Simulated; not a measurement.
# GaN (P6_3mc): G0W0 against the exchange fraction of its start

How do the start's gap and the G0W0 gap of GaN (P6_3mc) follow the exact-exchange fraction?

Calculated with an electronic-structure code; G0W0 on a series of starts, plane waves, PAW.

The database entry behind the starting cell has ideal inner coordinates that were not refined, so it need not match the best structure at ambient conditions.

### Step 1. The starting structure

It takes space group P6_3mc (No. 186, hexagonal). Conventional cell: a = 3.190 Å, b = 3.190 Å, c = 5.189 Å, α = 90.00°, β = 90.00°, γ = 120.00°. Nearest to Ga lie 4 N at 1.95 Å. Nearest to N lie 4 Ga at 1.95 Å. Farther neighbours and most contacts between anions are not listed.

Coordinates:

```cif
data_structure
_symmetry_space_group_name_H-M 'P6_3mc'
_symmetry_Int_Tables_number 186
_cell_length_a 3.1900
_cell_length_b 3.1900
_cell_length_c 5.1890
_cell_angle_alpha 90.000
_cell_angle_beta 90.000
_cell_angle_gamma 120.000
_cell_volume 45.73
loop_
_atom_site_label
_atom_site_type_symbol
_atom_site_symmetry_multiplicity
_atom_site_Wyckoff_symbol
_atom_site_fract_x
_atom_site_fract_y
_atom_site_fract_z
_atom_site_occupancy
Ga1 Ga 2 b 0.66667 0.33333 0.00000 1
N1 N 2 b 0.66667 0.33333 0.37500 1
```

The cell and positions come from the Crystallography Open Database and are kept as given unless a step says otherwise.

### Step 2. Start PBE

G0W0 replaces the xc potential by the self-energy, built once from these orbitals. Only a window of levels is corrected, while the sums run over the empty bands that the input names. This step takes PAW set soft_1 files.

This step: G0W0 on PBE, plane waves, PAW; PAW set soft_1.

Input file input.yaml:

```yaml
crystal:
  lattice:
    - [3.19, 0.0, 0.0]
    - [-1.595, 2.7626210381, 0.0]
    - [0.0, 0.0, 5.189]
  atoms:
    - { symbol: Ga, position: [0.6666666667, 0.3333333333, 0.0] }
    - { symbol: Ga, position: [0.3333333333, 0.6666666667, 0.5] }
    - { symbol: "N", position: [0.6666666667, 0.3333333333, 0.375] }
    - { symbol: "N", position: [0.3333333333, 0.6666666667, 0.875] }
kpoints:
  mp_grid: { grid: [9, 9, 4] }
hamiltonian:
  xc: pbe
  pseudopotentials: { kind: paw, paw: { folder: soft_1 } }
scf:
  occupations: { method: fixed }
gw:
  n_empty_bands: 190
  ecut_chi: 150.0
  qp_bands: [v2, c2]
  qp_kpoints: band_edges
  screening: { model: contour_deformation }
```

The run is started by

```
$ dft run input.yaml --threads 4 --pin off --max-ram 138240MiB --backend cuda --events-out ev --progress --plain --runs-dir out --devices 1 --max-vram 26GiB
```

Numbers of over 12 decimals in the logs are rounded to 6 here.

Log:

```text
GPUs: using 1 of 1 available (devices: 1).
Engine: dft, x86_64-unknown-linux-gnu
Pseudopotentials: kind: paw
Pseudopotential: Ga, paw, valence charge 13, recommended cutoff 420 eV (normal), soft_1/Ga.paw
Pseudopotential: N, paw, valence charge 5, recommended cutoff 420 eV (normal), soft_1/N.paw
Functional definition: PBE
  parameter kappa = 0.804
  parameter beta = 0.066725
  exchange = pbe_x(kappa = kappa, mu = beta*pi^2/3)
  correlation = pbe_c(beta = beta)
device memory: the entry about to start is reckoned to put 1.0 GiB on a device that reports 74.9 GiB free (of which the cap on the GPU budget leaves the run 26.0 GiB)
GPU FFT provider: cuFFT
GPU libraries: cuBLAS 13.8.2, cuFFT 12.4.0, cuSOLVER 12.3.4
Crystal: 4 atoms, lattice volume = 45.729 Å³
Basis set: ecut = 420 eV, 917 PW (Γ)
Bands: 22, of which v1, the nominal top of the filled ones, is band 18 counted from 1 (17 counted from 0)
Symmetry: 12 space group operations
Space group: P63mc (ITA 186), of the structure as read, at distance tolerance 3.6e-5 Å
k-points: 36 of 324 (time reversal used)
Non-local potential: Ga, projectors of the file, l = 0: 2, l = 1: 2, l = 2: 3, l = 3: 1
Non-local potential: N, projectors of the file, l = 0: 2, l = 1: 2, l = 2: 1
PAW form: soft (Blöchl's): semilocal exchange-correlation on the pseudo side does not see the compensation charge
PAW one-centre angular grid: Ga, 590 points (default); XC on 64 Gauss nodes
PAW one-centre angular grid: N, 110 points (default); XC on 64 Gauss nodes
Initial density: superposition of atomic densities (chi_scale 0.1, normalization cell, long waves kept (reshape's long-wave potential 0.00 eV rms))
Initial wavefunctions: pseudopotential atomic-orbital guess
GPU buffer pool allocated for 20736 grid points (all kernels)
GPU transforms: local potential and band sums: pruned to the plane-wave sphere, on 24×24×36
Functional: x = pbe(κ = 0.804, μ = 0.219515), c = pbe(β = 0.066725)
SCF iter   1: F=—  HF=-8337.205211 eV  |F-HF|=—  |Δ(HF+E_count)|=         —  Δρ=1.13e-1  dr2=5.08e0  ethr=3.10e-3  ⟨swp⟩=4.0  Hψ=2836  notcnv=0  defer=11
preconditioner: auto → Resta (q_TF=auto, 2.622 Å⁻¹)  ε∞=4.8  [insulator: Δε(μ)=2.712 eV  Ē_g=16.855 eV  n_scr=22 (ndim 8)  ℏωp=32.9 eV  f_vac=0.000  ε∞_Penn≈4.8]
SCF iter   2: F=—  HF=-8335.923052 eV  |F-HF|=—  |Δ(HF+E_count)|=    1.28e0  Δρ=4.68e-2  dr2=5.37e-1  ethr=3.10e-3  ⟨swp⟩=2.0  Hψ=1849  notcnv=0  defer=24
SCF iter   3: F=—  HF=-8335.837982 eV  |F-HF|=—  |Δ(HF+E_count)|=   8.51e-2  Δρ=1.84e-2  dr2=1.11e-1  ethr=1.49e-3  ⟨swp⟩=2.0  Hψ=1011  notcnv=0  defer=69
SCF iter   4: F=—  HF=-8335.825068 eV  |F-HF|=—  |Δ(HF+E_count)|=   1.29e-2  Δρ=3.27e-3  dr2=5.99e-3  ethr=3.09e-4  ⟨swp⟩=3.0  Hψ=1510  notcnv=0  defer=70
SCF iter   5: F=—  HF=-8335.823590 eV  |F-HF|=—  |Δ(HF+E_count)|=   1.48e-3  Δρ=2.79e-3  dr2=2.13e-3  ethr=1.66e-5  ⟨swp⟩=2.0  Hψ=1508  notcnv=0  defer=70
SCF iter   6: F=—  HF=-8335.825039 eV  |F-HF|=—  |Δ(HF+E_count)|=   1.45e-3  Δρ=7.29e-4  dr2=1.92e-4  ethr=5.92e-6  ⟨swp⟩=2.9  Hψ=1514  notcnv=0  defer=70
SCF iter   7: F=—  HF=-8335.825203 eV  |F-HF|=—  |Δ(HF+E_count)|=   1.64e-4  Δρ=1.19e-4  dr2=7.50e-6  ethr=5.33e-7  ⟨swp⟩=2.0  Hψ=1471  notcnv=0  defer=64
SCF iter   8: F=—  HF=-8335.825212 eV  |F-HF|=—  |Δ(HF+E_count)|=   9.10e-6  Δρ=1.72e-5  dr2=1.11e-7  ethr=2.08e-8  ⟨swp⟩=2.0  Hψ=1440  notcnv=0
SCF iter   9: F=-8335.825212 eV  HF=-8335.825212 eV  |F-HF|=2.85e-9  |Δ(HF+E_count)|=   1.69e-7  Δρ=2.52e-6  dr2=3.13e-9  ethr=2.78e-10  ⟨swp⟩=4.1  Hψ=2603  notcnv=0
SCF 1 converged in 9 iterations: F = -8335.825212 eV  dr2 = 3.13e-9
[...]
device memory: the entry about to start is reckoned to put 1.2 GiB (of the 1.2 GiB reckoned in all, the device holds 0.1 GiB already) on a device that reports 78.4 GiB free (of which the cap on the GPU budget leaves the run 25.9 GiB)
NSCF: frozen V_eff on 36 k-points, pencils in batches of 32, up to order 88
[...]
NSCF: frozen V_eff on 1 k-points
device memory: the entry about to start is reckoned to put 0.3 GiB on a device that reports 57.1 GiB free (of which the cap on the GPU budget leaves the run 26.0 GiB)
NSCF: frozen V_eff on 1 k-points
SCF converged after 9 iterations
Free energy (F): -8335.825212 eV
Harris-Foulkes:  -8335.825212 eV  (|F-HF|=2.85e-9)
Internal energy: -8335.825212 eV  (E = F + TS)
E sigma→0 (E₀):  -8335.825212 eV
Fermi energy:    9.677822 eV
--- Per-component energies (eV) ---
  E_band       = -10.903601
  E_kinetic    = 481.902083
  E_local      = -2834.596863  (includes V_loc(G=0)·N_el)
  E_nonlocal   = -109.349612
  E_hartree    = 1792.770810
  E_xc         = -244.719636
  E_vxc        = -261.997891  (∫ρ·V_xc dr)
  E_paw        = -4249.324956  (= ΣΔE_a)
  E_vpaw       = -872.405406  (= ΣTr[D̂ρ^β])
  E_aug_tail   = 0.001510  (compensation charges beyond the density's cutoff)
  E_ewald      = -3172.508547
  E_smearing   = -0.000000  (= −TS)
  E_closure    = 0.000000  (closes the sum)
  Σ components = -8335.825212   (vs F -8335.825212, Δ=0.00e0)
--- Band table (eV; the first three rows and the last of 36) ---
  k-point 0: bands = [... 14 lower, 8.6339, 9.6140, 9.6778, 9.6778, 11.5693, 13.9217, 18.8620, 19.5625]
  k-point 1: bands = [... 14 lower, 8.7803, 8.7803, 9.5183, 9.5183, 12.7664, 14.0255, 18.4749, 19.2399]
  k-point 2: bands = [... 14 lower, 9.1427, 9.1427, 9.1427, 9.1427, 13.9044, 13.9044, 18.1593, 18.1593]
  k-point 35: bands = [... 14 lower, 5.5075, 5.5075, 8.1861, 8.1861, 16.0942, 16.0942, 16.9759, 16.9759]
--- G₀W₀: contour deformation, 7 samples at zero and on the imaginary axis and 2 off it, 324 q-points, 190 empty bands' worth ---
  eigenvalues of the whole cell's RPA ε∞ on this k-mesh (on a slab, of 1 + 4πα/V) = 5.6135, 5.6135, 5.8130; static W/v taken at q = 0 is 0.175533
  bands read: the sum over 208 bands ends inside a degenerate multiplet in 1 slot, whose members it reads at an even weight; the widest, k=0: bands 208 to 209 (counted from 1) at 1/2 each
  gw.qp_kpoints: band_edges: 20 of 36 stored k-points solved, in 1 pass; an edge of the gap read off the rows below is read off those points alone
    valence top: of the k-points left out ik 7 came nearest to being solved in a further pass, in band 18 (counted from 1, as in the quasiparticle table): it holds the edge there only if its correction is more favourable than any solved in that band by at least 0.635 eV; those differ by 0.288 eV
    conduction bottom: of the k-points left out ik 16 came nearest to being solved in a further pass, in band 19 (counted from 1, as in the quasiparticle table): it holds the edge there only if its correction is more favourable than any solved in that band by at least 2.036 eV; those differ by 0.620 eV
    ik  band        ε_KS         Σx   Σc(E_QP)       V_xc       Z   E_QP_lin       E_QP  E_QP is
     0    17      9.6778   -23.7896     2.9276   -20.2304  0.7723     9.0416     9.0462  root
     0    18      9.6778   -23.7896     2.9276   -20.2304  0.7723     9.0416     9.0462  root
     0    19     11.5693   -11.6363    -3.6158   -15.7696  0.8078    12.0889    12.0868  root
     0    20     13.9217   -10.2310    -4.4213   -15.2913  0.8139    14.5648    14.5607  root
     1    17      9.5183   -23.6728     2.9887   -20.0302  0.7718     8.8594     8.8645  root
     1    18      9.5183   -23.6728     2.9887   -20.0302  0.7718     8.8594     8.8645  root
     1    19     12.7664   -12.2710    -3.6504   -16.4938  0.7983    13.3415    13.3387  root
     1    20     14.0255   -10.2107    -4.4482   -15.3109  0.8106    14.6819    14.6775  root
     2    17      9.1427   -23.3439     3.0867   -19.5601  0.7708     8.4394     8.4455  root
     2    18      9.1427   -23.3439     3.0867   -19.5601  0.7708     8.4394     8.4455  root
     2    19     13.9044   -10.9094    -4.3119   -15.8906  0.7998    14.5786    14.5737  root
     2    20     13.9044   -10.9094    -4.3119   -15.8906  0.7998    14.5786    14.5737  root
     3    17      9.4914   -23.5635     2.9706   -19.9394  0.7718     8.8328     8.8379  root
     3    18      9.5705   -23.6958     2.9689   -20.0813  0.7719     8.9201     8.9250  root
[...]
33    20     17.4596   -11.2860    -5.5665   -17.9135  0.7673    18.5429    18.5206  root
    35    17      8.1861   -22.2733     3.2659   -18.2412  0.7664     7.4115     7.4199  root
    35    18      8.1861   -22.2733     3.2659   -18.2412  0.7664     7.4115     7.4199  root
    35    19     16.0942    -9.5411    -4.8000   -14.9801  0.8071    16.7387    16.7332  root
    35    20     16.0942    -9.5411    -4.8000   -14.9801  0.8071    16.7387    16.7332  root
```

Wall time 28 s (1 × NVIDIA H100 80GB HBM3 (shared by 3 runs) with 4 threads of AMD EPYC 7R13 (Zen 3), shared host); peak memory 1.4 GiB.

Numbers from this step:

* bands summed: 208
* RPA ε∞ on this mesh (eigenvalues): 5.614, 5.614, 5.813
* plane waves in the screening matrix: 197
* q-points in the mesh: 324
* G0W0 gap on the mesh: 3.041 eV
* k of the valence top: 0, 0, 0
* k of the conduction bottom: 0, 0, 0
* starting gap on the mesh: 1.891 eV
* Z at the valence top: 0.7723
* Z at the conduction bottom: 0.8078
* least direct G0W0 gap on the computed points: 3.041 eV

The gap on the mesh goes from 1.89 eV to 3.04 eV, a correction of +1.15 eV. Between the two edge states, bare exchange in place of the xc potential would open the gap by 7.69 eV, and correlation takes back 6.54 eV.

### Step 3. Start PBE with 5 % screened exact exchange

The share of exact exchange in the start is moved, to follow start and result together. These starts are built on PBE, whatever the semilocal base run was.

This step: G0W0 on PBE, screened, (fraction 0.05, omega 0.2078 1/A), plane waves, PAW; PAW set soft_1.

input.yaml, as its differences from that of step 2:

```diff
@@ -13,3 +13,6 @@
 hamiltonian:
-  xc: pbe
+  xc:
+    exchange: pbe
+    correlation: pbe
+    exx: { coeff: 0.05, omega: 0.2078 }
   pseudopotentials: { kind: paw, paw: { folder: soft_1 } }
```

Log:

```text
GPUs: using 1 of 1 available (devices: 1).
[...]
davidson cushion auto → on  (no smearing: the cushion is to keep the highest requested band from converging to the state above it; pin scf.eigensolver.cushion to override)
[...]
GPU FFT provider: cuFFT
GPU libraries: cuBLAS 13.8.2, cuFFT 12.4.0, cuSOLVER 12.3.4
Crystal: 4 atoms, lattice volume = 45.729 Å³
Basis set: ecut = 420 eV, 917 PW (Γ)
Bands: 22, of which v1, the nominal top of the filled ones, is band 18 counted from 1 (17 counted from 0)
Symmetry: 12 space group operations
[...]
k-points: 36 of 324 (time reversal used)
[...]
GPU buffer pool allocated for 20736 grid points (all kernels)
[...]
SCF iter   1: F=—  HF=-8337.138226 eV  |F-HF|=—  |Δ(HF+E_count)|=         —  Δρ=1.13e-1  dr2=5.14e0  ethr=1.00e-1  ⟨swp⟩=4.1  Hψ=2351  notcnv=0
[...]
0    17      9.5168   -23.7382     2.8788   -20.3201  0.7790     8.9745     8.9774  root
     0    18      9.5168   -23.7382     2.8788   -20.3201  0.7790     8.9745     8.9774  root
     0    19     11.6475   -11.4948    -3.6257   -15.6122  0.8138    12.1408    12.1392  root
     0    20     14.0367   -10.1269    -4.3857   -15.1029  0.8196    14.6301    14.6270  root
     1    17      9.3543   -23.6209     2.9353   -20.1258  0.7785     8.7913     8.7946  root
     1    18      9.3543   -23.6209     2.9353   -20.1258  0.7785     8.7913     8.7946  root
     1    19     12.8461   -12.0883    -3.6650   -16.2993  0.8048    13.3943    13.3920  root
     1    20     14.1422   -10.1077    -4.4111   -15.1198  0.8165    14.7465    14.7433  root
[...]
35    17      8.0023   -22.2441     3.1975   -18.3843  0.7733     7.3345     7.3399  root
    35    18      8.0023   -22.2441     3.1975   -18.3843  0.7733     7.3345     7.3399  root
    35    19     16.2204    -9.4166    -4.7397   -14.7365  0.8137    16.8044    16.8006  root
    35    20     16.2204    -9.4166    -4.7397   -14.7365  0.8137    16.8044    16.8006  root
[key lines of the parts left out:]
Free energy (F): -8335.995134 eV
Fermi energy:    9.516824 eV
```

It took 63 s on 1 × NVIDIA H100 80GB HBM3 (shared by 3 runs) with 4 threads; peak memory 2 GiB.

This step gave:

| Item | Value |
| --- | --- |
| bands summed | 208 |
| RPA ε∞ on this mesh (eigenvalues) | 5.302, 5.302, 5.482 |
| plane waves in the screening matrix | 197 |
| q-points in the mesh | 324 |
| G0W0 gap on the mesh | 3.162 eV |
| k of the valence top | 0, 0, 0 |
| k of the conduction bottom | 0, 0, 0 |
| starting gap on the mesh | 2.131 eV |
| Z at the valence top | 0.7790 |
| Z at the conduction bottom | 0.8138 |
| least direct G0W0 gap on the computed points | 3.162 eV |

Against the run with 9×9×4 mesh, 190 empty bands, screening to 150 eV, PAW set soft_1 files on PBE, the gap moves by +0.12 eV, while the start moved by +0.24 eV.

### Step 4. Start PBE with 10 % screened exact exchange

This step: G0W0 on PBE, screened, (fraction 0.1, omega 0.2078 1/A), plane waves, PAW; PAW set soft_1.

input.yaml, as its differences from that of step 3:

```diff
@@ -16,3 +16,3 @@
     correlation: pbe
-    exx: { coeff: 0.05, omega: 0.2078 }
+    exx: { coeff: 0.1, omega: 0.2078 }
   pseudopotentials: { kind: paw, paw: { folder: soft_1 } }
```

Log:

```text
GPUs: using 1 of 1 available (devices: 1).
[...]
GPU FFT provider: cuFFT
GPU libraries: cuBLAS 13.8.2, cuFFT 12.4.0, cuSOLVER 12.3.4
Crystal: 4 atoms, lattice volume = 45.729 Å³
Basis set: ecut = 420 eV, 917 PW (Γ)
Bands: 22, of which v1, the nominal top of the filled ones, is band 18 counted from 1 (17 counted from 0)
Symmetry: 12 space group operations
[...]
k-points: 36 of 324 (time reversal used)
[...]
1    19     12.9290   -11.9130    -3.6755   -16.1037  0.8108    13.4460    13.4442  root
     1    20     14.2606   -10.0069    -4.3743   -14.9289  0.8220    14.8107    14.8083  root
[...]
35    17      7.8167   -22.2173     3.1317   -18.5320  0.7798     7.2597     7.2631  root
    35    18      7.8167   -22.2173     3.1317   -18.5320  0.7798     7.2597     7.2631  root
    35    19     16.3467    -9.2962    -4.6819   -14.4981  0.8198    16.8695    16.8667  root
    35    20     16.3467    -9.2962    -4.6819   -14.4981  0.8198    16.8695    16.8667  root
[key lines of the parts left out:]
Free energy (F): -8336.179751 eV
Fermi energy:    9.353303 eV
```

Run time: 75 s. Hardware: 1 × NVIDIA H100 80GB HBM3 (shared by 3 runs) with 4 threads; peak memory 2 GiB; 1.9 min of CPU time.

This step gave:

```yaml
bands_summed: 208
rpa_eps_infinity_on_this_mesh_eigenvalues: 5.034, 5.034, 5.197
plane_waves_in_the_screening_matrix: 197
g0w0_gap_on_the_mesh: 3.281 eV
k_of_the_valence_top: 0, 0, 0
k_of_the_conduction_bottom: 0, 0, 0
starting_gap_on_the_mesh: 2.376 eV
least_direct_g0w0_gap_on_the_computed_points: 3.281 eV
```

Against the run with 9×9×4 mesh, 190 empty bands, screening to 150 eV, PAW set soft_1 files on PBE with 5 % screened exact exchange, the gap moves by +0.12 eV, while the start moved by +0.25 eV.

### Step 5. Start PBE with 30 % screened exact exchange

This step: G0W0 on PBE, screened, (fraction 0.3, omega 0.2078 1/A), plane waves, PAW; PAW set soft_1.

input.yaml, as its differences from that of step 4:

```diff
@@ -16,3 +16,3 @@
     correlation: pbe
-    exx: { coeff: 0.1, omega: 0.2078 }
+    exx: { coeff: 0.3, omega: 0.2078 }
   pseudopotentials: { kind: paw, paw: { folder: soft_1 } }
```

Log:

```text
GPUs: using 1 of 1 available (devices: 1).
[...]
GPU FFT provider: cuFFT
GPU libraries: cuBLAS 13.8.2, cuFFT 12.4.0, cuSOLVER 12.3.4
Crystal: 4 atoms, lattice volume = 45.729 Å³
Basis set: ecut = 420 eV, 917 PW (Γ)
Bands: 22, of which v1, the nominal top of the filled ones, is band 18 counted from 1 (17 counted from 0)
Symmetry: 12 space group operations
[...]
k-points: 36 of 324 (time reversal used)
[...]
1    19     13.2888   -11.2756    -3.6817   -15.3154  0.8317    13.6475    13.6468  root
     1    20     14.7492    -9.6249    -4.2271   -14.1677  0.8410    15.0655    15.0649  root
[...]
35    17      7.0564   -22.1290     2.8897   -19.1638  0.8025     6.9808     6.9808  root
    35    18      7.0564   -22.1290     2.8897   -19.1638  0.8025     6.9808     6.9808  root
    35    19     16.8533    -8.8523    -4.4661   -13.5915  0.8401    17.1270    17.1265  root
    35    20     16.8533    -8.8523    -4.4661   -13.5915  0.8401    17.1270    17.1265  root
[key lines of the parts left out:]
Free energy (F): -8337.059175 eV
Fermi energy:    8.674190 eV
```

Wall time 78 s (1 × NVIDIA H100 80GB HBM3 (shared by 3 runs) with 4 threads); peak memory 2.1 GiB.

This step gave:

```yaml
bands_summed: 208
rpa_eps_infinity_on_this_mesh_eigenvalues: 4.236, 4.236, 4.351
plane_waves_in_the_screening_matrix: 197
g0w0_gap_on_the_mesh: 3.744 eV
k_of_the_valence_top: 0, 0, 0
k_of_the_conduction_bottom: 0, 0, 0
starting_gap_on_the_mesh: 3.413 eV
least_direct_g0w0_gap_on_the_computed_points: 3.744 eV
```

Against the run with 9×9×4 mesh, 190 empty bands, screening to 150 eV, PAW set soft_1 files on PBE with 10 % screened exact exchange, the gap moves by +0.46 eV, while the start moved by +1.04 eV.

[end of part 1 of 2]

[Paths, hosts, dates, memory and timing lines, banners, echoed tables and standing remarks are left out of the program output.]

[Logs are printed without paths, hosts, clocks, repeated set-up lines and the standing remarks that a program may print on its own settings, such as how far it seeks lower states.]

[Runs of the session that timed out or met a known fault of the program may be left out.]

[Cells called generated may have been cut or substituted from an entry of the Crystallography Open Database or the Materials Project.]

[Hosts, paths, dates, database ids (printed as entryN), source tags and the programs' standing remarks are cut or masked in the printed files.]
